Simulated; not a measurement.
**Defect states of Mg on the B site (charge -1) in BAs**

Wanted: localised states, quasiparticle levels and excitons of Mg on the B site (charge -1) in BAs.

Method: LDA, HSE06 and G0W0 in a supercell, plane waves, PAW.

Most raw output is cut from this account.

**1. The structure**

The cell holds 32 atoms: 1 Mg, 15 B and 16 As. Its edges and angles: a = 8.274 Å, b = 8.274 Å, c = 8.274 Å, α = 109.5°, β = 109.5°, γ = 109.5°. It derives from BAs. Nearest the centre at fractional (0.000, 0.000, 0.000): Mg1 at 0.00 Å, As29 at 2.34 Å, As22 at 2.34 Å, As17 at 2.34 Å, As20 at 2.34 Å, B2 at 3.44 Å, B15 at 3.44 Å, B4 at 3.44 Å. The cell carries charge −1.

The structure was relaxed with LDA (ions only). The runs that relaxed it are not among those shown.

**2. The perfect supercell: LDA**

This step: DFT, LDA, plane waves, PAW; PAW set soft_1.

Contents of input.yaml:

```yaml
crystal:
  lattice:
    - [-4.777, 4.777, -4.777]
    - [4.777, 4.777, 4.777]
    - [4.777, -4.777, -4.777]
  atoms:
    - { symbol: B, position: [0.0, 0.0, 0.0] }
    - { symbol: B, position: [0.25, 0.5, 0.25] }
    - { symbol: B, position: [0.5, 0.0, 0.5] }
    - { symbol: B, position: [0.75, 0.5, 0.75] }
    - { symbol: B, position: [0.75, 0.25, 0.0] }
    - { symbol: B, position: [0.0, 0.75, 0.25] }
    - { symbol: B, position: [0.25, 0.25, 0.5] }
    - { symbol: B, position: [0.5, 0.75, 0.75] }
[... 20 atom lines left out ...]
    - { symbol: As, position: [0.25, 0.0, 0.0] }
    - { symbol: As, position: [0.5, 0.5, 0.25] }
    - { symbol: As, position: [0.75, 0.0, 0.5] }
    - { symbol: As, position: [0.0, 0.5, 0.75] }
kpoints:
  mp_grid: { grid: [2, 2, 2] }
hamiltonian:
  xc: lda
  pseudopotentials: { kind: paw, paw: { folder: soft_1 }, xc_functional: pbe }
scf:
  occupations: { method: fixed }
  n_extra_bands: 11
output:
  eigenvalues: true
```

Run with:

```console
> dft run input.yaml --threads 4 --pin off --max-ram 17510MiB --backend cpu --events-out ev --progress --plain --runs-dir out
```

Elapsed: 3 s, on 4 threads of Arm Neoverse V2, shared host; peak memory 1.2 GiB; 11 s of CPU time.

This step gave:

```
gap                  : 1.339 eV
valence top at       : k = Γ
conduction bottom at : k = Γ
least direct gap     : 1.339 eV
```

In a supercell the zone is folded, so edges from different points of the primitive zone can meet at one k.

**3. The perfect supercell: G0W0**

G0W0 replaces the xc potential by the self-energy, built once from these orbitals. Only a window of levels is corrected, while the sums run over the empty bands that the input names. This step takes PAW set soft_1 files.

This step: G0W0 on LDA, plane waves, PAW; PAW set soft_1.

Edit input.yaml of step 2 so:

```diff
@@ -45,4 +45,6 @@
   occupations: { method: fixed }
-  n_extra_bands: 11
-output:
-  eigenvalues: true
+gw:
+  n_empty_bands: 460
+  ecut_chi: 85.0
+  qp_bands: [v5, c5]
+  screening: { model: contour_deformation }
```

It took 3.5 min on 4 threads; peak memory 3.8 GiB; 13 min of CPU time.

Numbers from this step:

* bands summed: 604
* RPA ε∞ on this mesh (eigenvalues): 9.957, 9.957, 9.957
* plane waves in the screening matrix: 767
* G0W0 gap on the mesh: 1.810 eV
* k of the valence top: 0, 0, 0
* k of the conduction bottom: 0, 0, 0
* starting gap on the mesh: 1.339 eV
* least direct G0W0 gap on the computed points: 1.810 eV

The gap on the mesh goes from 1.34 eV to 1.81 eV, a correction of +0.47 eV, though a band edge has moved to another state.

**4. The perfect supercell: HSE06**

HSE06 mixes in a quarter of exact exchange at short range. Exchange couples all pairs of k points, which makes a full band path dear, so levels are read on the mesh and at chosen points.

This step: DFT, HSE06, plane waves, PAW; PAW set soft_1.

Edit input.yaml of step 3 so:

```diff
@@ -41,10 +41,8 @@
 hamiltonian:
-  xc: lda
-  pseudopotentials: { kind: paw, paw: { folder: soft_1 }, xc_functional: pbe }
+  xc: hse06
+  pseudopotentials: { kind: paw, paw: { folder: soft_1 } }
 scf:
   occupations: { method: fixed }
-gw:
-  n_empty_bands: 460
-  ecut_chi: 85.0
-  qp_bands: [v5, c5]
-  screening: { model: contour_deformation }
+  n_extra_bands: 7
+output:
+  eigenvalues: true
```

The job ended after 73 s (4 threads; peak memory 3.5 GiB).

This step gave:

```yaml
gap: 2.069 eV
valence_top_at: k = Γ
conduction_bottom_at: k = Γ
least_direct_gap: 2.069 eV
```

The gap stands +0.73 eV against LDA.

**5. Is the closed shell lowest? The triplet at this geometry**

This step: DFT, LDA, plane waves, PAW; PAW set soft_1.

Contents of input.yaml:

```yaml
crystal:
  lattice:
    - [-4.777, 4.777, -4.777]
    - [4.777, 4.777, 4.777]
    - [4.777, -4.777, -4.777]
  atoms:
    - { symbol: Mg, position: [0.0, 0.0, 0.0] }
    - { symbol: B, position: [0.2528055421, 0.5096253442, 0.2528055421] }
    - { symbol: B, position: [0.5, 0.0, 0.5] }
    - { symbol: B, position: [0.7431801979, 0.4903746558, 0.7431801979] }
    - { symbol: B, position: [0.7471944579, 0.2568198021, 0.0] }
    - { symbol: B, position: [0.0, 0.7471944579, 0.2568198021] }
    - { symbol: B, position: [0.2528055421, 0.2528055421, 0.5096253442] }
    - { symbol: B, position: [0.4903746558, 0.7431801979, 0.7431801979] }
[... 20 atom lines left out ...]
    - { symbol: As, position: [0.2826136872, 0.0, 0.0] }
    - { symbol: As, position: [0.4976036619, 0.4976036619, 0.244119727] }
    - { symbol: As, position: [0.7465160651, 0.0, 0.5023963381] }
    - { symbol: As, position: [0.0, 0.5023963381, 0.7465160651] }
total_charge: -1
kpoints:
  mp_grid: { grid: [2, 2, 2] }
hamiltonian:
  xc: lda
  pseudopotentials: { kind: paw, paw: { folder: soft_1 }, xc_functional: pbe }
scf:
  occupations: { method: fermi_dirac, width: 0.01 }
  n_extra_bands: 14
output:
  eigenvalues: true
magnetization:
  spin_polarized: true
  initial_magnetization: 2.0
  spin_locking: { lock_magnetization: hard }
```

The job ended after 8.8 s (4 threads; peak memory 1.6 GiB).

**6. The defect cell: LDA**

Edit input.yaml of step 5 so:

```diff
@@ -45,9 +45,17 @@
 scf:
-  occupations: { method: fermi_dirac, width: 0.01 }
-  n_extra_bands: 14
+  occupations: { method: fixed }
+  n_extra_bands: 11
 output:
   eigenvalues: true
-magnetization:
-  spin_polarized: true
-  initial_magnetization: 2.0
-  spin_locking: { lock_magnetization: hard }
+  band_densities:
+    - { bands: [v5, v5] }
+    - { bands: [v4, v4] }
+    - { bands: [v3, v3] }
+    - { bands: [v2, v2] }
+    - { bands: [v1, v1] }
+    - { bands: [c1, c1] }
+    - { bands: [c2, c2] }
+    - { bands: [c3, c3] }
+    - { bands: [c4, c4] }
+    - { bands: [c5, c5] }
+  volumetric_format: npy
```

Wall time 15 s (4 threads); peak memory 1.6 GiB.

This step gave:

- highest filled to lowest empty level: 0.9363 eV
- highest filled level at: k = Γ
- lowest empty level at: k = Γ
- least direct gap: 0.9363 eV

Levels on the run's own zero; densities are means over the k mesh. Frontier bands, by row:

```csv
band,lowest (eV),highest (eV),share of its density within 3 A of the centre,share of the cell's volume,participation ratio
v5,8.775,9.456,0.3217,0.2599,0.4846
v4,8.775,9.456,0.4404,0.2599,0.2835
v3,9.882,10.92,0.4426,0.2599,0.2617
v2,9.918,10.92,0.1913,0.2599,0.484
v1,9.918,10.92,0.3501,0.2599,0.3512
c1,11.86,12.38,0.1576,0.2599,0.8035
c2,11.86,12.78,0.314,0.2599,0.8063
c3,11.86,13.08,0.2147,0.2599,0.6459
c4,12.03,13.34,0.2083,0.2599,0.6542
c5,12.03,13.44,0.2076,0.2599,0.7428
```

Band density in the ac plane at fractional y = 0.000, through the centre, with atoms of Mg and B and As within 0.45 Å of it.

Ten even steps from '0' (-0.18 × 1e-2 Å⁻³) to '9' (2.75 × 1e-2 Å⁻³), each cell a mean:
```
44798313741111100013434
35665346421111100013443
44333454211122110013444
22113542122222210012333
11113643454212210011111
00013559873002210000000
00111289852123100000000
01111245432332100111100
11100122112442111222111
11000000013542223222211
10000000013544432012211
11100000123355431022111
22210000123333222342111
66421000112211135752124
76421000011100148841247
02311000000000259932463
02311000000000248544541
46421000000000122565433
98531111110000011333358
97543211221000011111369
65555433442100111011367
33578622662101110012454
63699400762111100012434
```
Columns run along a (8.3 Å), rows up along c (8.3 Å). Atoms in or near the plane, at fractional coordinates: Mg at (0.00, 0.00), B at (0.50, 0.50), B at (0.75, 0.26), B at (0.26, 0.75), As at (0.00, 0.28), As at (0.50, 0.75), As at (0.28, 0.00), As at (0.75, 0.50).

Band density in the ac plane at fractional y = 0.000, through the centre, with atoms of Mg and B and As within 0.45 Å of it.

Ten even steps from '_' (-0.012 Å⁻³) to '@' (0.086 Å⁻³), each cell a mean:
```
--::==##@@--..::==--::......................::
..::--++++--::----::....................::....
..::::--::..::::::....................::::::..
............::::........................::....
..........::::................................
..........::....::::..__......................
..............::::::..........................
................::::..........................
........................::::::................
........................::--::................
........................--::::................
..................::::::..........__..........
::::::............::--::....................::
====::..........::::::::......::::::......::--
==--::............::..........::::::....::--==
..::............................::....::::--::
__----::............................::::::::..
++##==::..........................::::....----
@@##==::................................::++@@
##==::::::::::..........................--++##
--::::::====--..::::::..................::--==
....::==####--::--==::..................::::::
::..--##@@++__..====::......................--
```
Columns run along a (8.3 Å), rows up along c (8.3 Å). Atoms in or near the plane, at fractional coordinates: Mg at (0.00, 0.00), B at (0.50, 0.50), B at (0.75, 0.26), B at (0.26, 0.75), As at (0.00, 0.28), As at (0.50, 0.75), As at (0.28, 0.00), As at (0.75, 0.50).

The triplet lies +1.23 eV from this closed shell.

**7. The defect cell: G0W0, 2×2×2 mesh, 460 empty bands, screening to 85 eV, PAW set soft_1 files**

This step: G0W0 on LDA, plane waves, PAW; PAW set soft_1.

Edit input.yaml of step 6 so:

```diff
@@ -46,16 +46,6 @@
   occupations: { method: fixed }
-  n_extra_bands: 11
-output:
-  eigenvalues: true
-  band_densities:
-    - { bands: [v5, v5] }
-    - { bands: [v4, v4] }
-    - { bands: [v3, v3] }
-    - { bands: [v2, v2] }
-    - { bands: [v1, v1] }
-    - { bands: [c1, c1] }
-    - { bands: [c2, c2] }
-    - { bands: [c3, c3] }
-    - { bands: [c4, c4] }
-    - { bands: [c5, c5] }
-  volumetric_format: npy
+gw:
+  n_empty_bands: 460
+  ecut_chi: 85.0
+  qp_bands: [v5, c5]
+  screening: { model: contour_deformation }
```

Wall time 2.8 min (4 threads); peak memory 3.5 GiB; 11 min of CPU time.

Numbers from this step:

```yaml
bands_summed: 608
rpa_eps_infinity_on_this_mesh_eigenvalues: 10.28, 10.28, 10.28
plane_waves_in_the_screening_matrix: 767
q_points_in_the_mesh: 8
g0w0_highest_filled_to_lowest_empty_level: 1.500 eV
k_of_the_highest_filled_level: 0, 0, 0
k_of_the_lowest_empty_level: 0, 0, 0
the_same_at_the_start: 0.9363 eV
z_of_the_highest_filled_level: 0.7912
z_of_the_lowest_empty_level: 0.7999
least_direct_g0w0_gap_on_the_computed_points: 1.500 eV
```

The gap on the mesh goes from 0.94 eV to 1.50 eV, a correction of +0.56 eV, though a band edge has moved to another state.

Limits: finite bands, cutoff and mesh; charged cell, levels uncorrected; no spin-orbit coupling; coarse k mesh. v1 is the top filled band, c1 the lowest empty one. The levels before and after the correction (eV, zero at the valence-band top of each column):

```csv
,conduction bottom,valence top
Kohn-Sham,0.94,0.00
G0W0,1.50,0.00
```

```csv
,level,occupation,energy (eV)
Kohn-Sham,Γ v5-v4,2,-1.468
Kohn-Sham,Γ v3-v1,2,0.000
Kohn-Sham,Γ c1-c3,0,0.936
Kohn-Sham,Γ c4-c5,0,1.104
G0W0,Γ v5-v4,2,-1.583
G0W0,Γ v3-v1,2,0.000
G0W0,Γ c1-c3,0,1.510
G0W0,Γ c4-c5,0,1.500
```

**8. The defect cell: HSE06**

This step: DFT, HSE06, plane waves, PAW; PAW set soft_1.

Edit input.yaml of step 7 so:

```diff
@@ -42,10 +42,12 @@
 hamiltonian:
-  xc: lda
-  pseudopotentials: { kind: paw, paw: { folder: soft_1 }, xc_functional: pbe }
+  xc: hse06
+  pseudopotentials: { kind: paw, paw: { folder: soft_1 } }
 scf:
   occupations: { method: fixed }
-gw:
-  n_empty_bands: 460
-  ecut_chi: 85.0
-  qp_bands: [v5, c5]
-  screening: { model: contour_deformation }
+  n_extra_bands: 7
+output:
+  eigenvalues: true
+  write_density: true
+  write_potential: true
+  elf: true
+  volumetric_format: npy
```

Run time: 70 s. Hardware: 4 threads; peak memory 3.6 GiB.

Numbers from this step:

```
highest filled to lowest empty level : 1.712 eV
highest filled level at              : k = Γ
lowest empty level at                : k = Γ
least direct gap                     : 1.712 eV
exact-exchange fraction              : 0.25
```

The gap stands +0.78 eV against LDA.

**9. Levels and corrections**

Bands near the gap of the defect cell: share of density within 3 Å of the centre, width over the mesh, and mean G0W0 correction less that of v1. Within a degenerate set only the sum of the shares has meaning.

```csv
band,share near centre,LDA width (eV),mean correction (eV),Z
v5,0.32,0.68,−0.07,0.78
v4,0.44,0.68,−0.08,0.78
v3,0.44,1.04,−0.04,0.79
v2,0.19,1.01,+0.01,0.79
v1,0.35,1.01,+0.00,0.79
c1,0.16,0.52,+0.63,0.80
c2,0.31,0.92,+0.62,0.80
c3,0.21,1.22,+0.65,0.80
c4,0.21,1.31,+0.60,0.80
c5,0.21,1.42,+0.60,0.80
```

```csv
level,"gap, perfect (eV)","highest filled to lowest empty, defect cell (eV)"
LDA,1.34,0.94
HSE06,2.07,1.71
G0W0,1.81,1.50
```

**10. Results**

| Property | Result |
| --- | --- |
| LDA, defect cell | 0.94 eV |
| HSE06, defect cell | 1.71 eV |
| G0W0, defect cell | 1.50 eV |
| G0W0, perfect cell | 1.81 eV |
| supercell | 32 atoms, 2×2×2 mesh |
| known limits | not at the basis limit; charged cell, levels uncorrected; no spin-orbit coupling; coarse k mesh |

In words: No band shown gathers strongly near the centre, so the defect puts no clear level into the gap. G0W0 opens the host gap by +0.47 eV and the separation of highest filled and lowest empty level in the defect cell by +0.56 eV. Levels are vertical, at one geometry; charge transition levels would need relaxation in each state. The 2×2×2 mesh is coarse for this cell (its supercell is 17 Å along the shortest edge). The RPA ε∞ on it, from the LDA start, is 10.28; such meshes misread the long-range screening, most where the gap is narrow. The cell is charged and its levels carry no finite-size correction. The many-body steps are scalar-relativistic: spin-orbit coupling is not in them.

[Paths, hosts, dates, memory and timing lines, banners, echoed tables and standing remarks are left out of the program output.]

[Logs are printed without paths, hosts, clocks, repeated set-up lines and the standing remarks that a program may print on its own settings, such as how far it seeks lower states.]

[Runs of the session that timed out or met a known fault of the program may be left out.]

[Cells called generated may have been cut or substituted from an entry of the Crystallography Open Database or the Materials Project.]

[Hosts, paths, dates, database ids (printed as entryN), source tags and the programs' standing remarks are cut or masked in the printed files.]
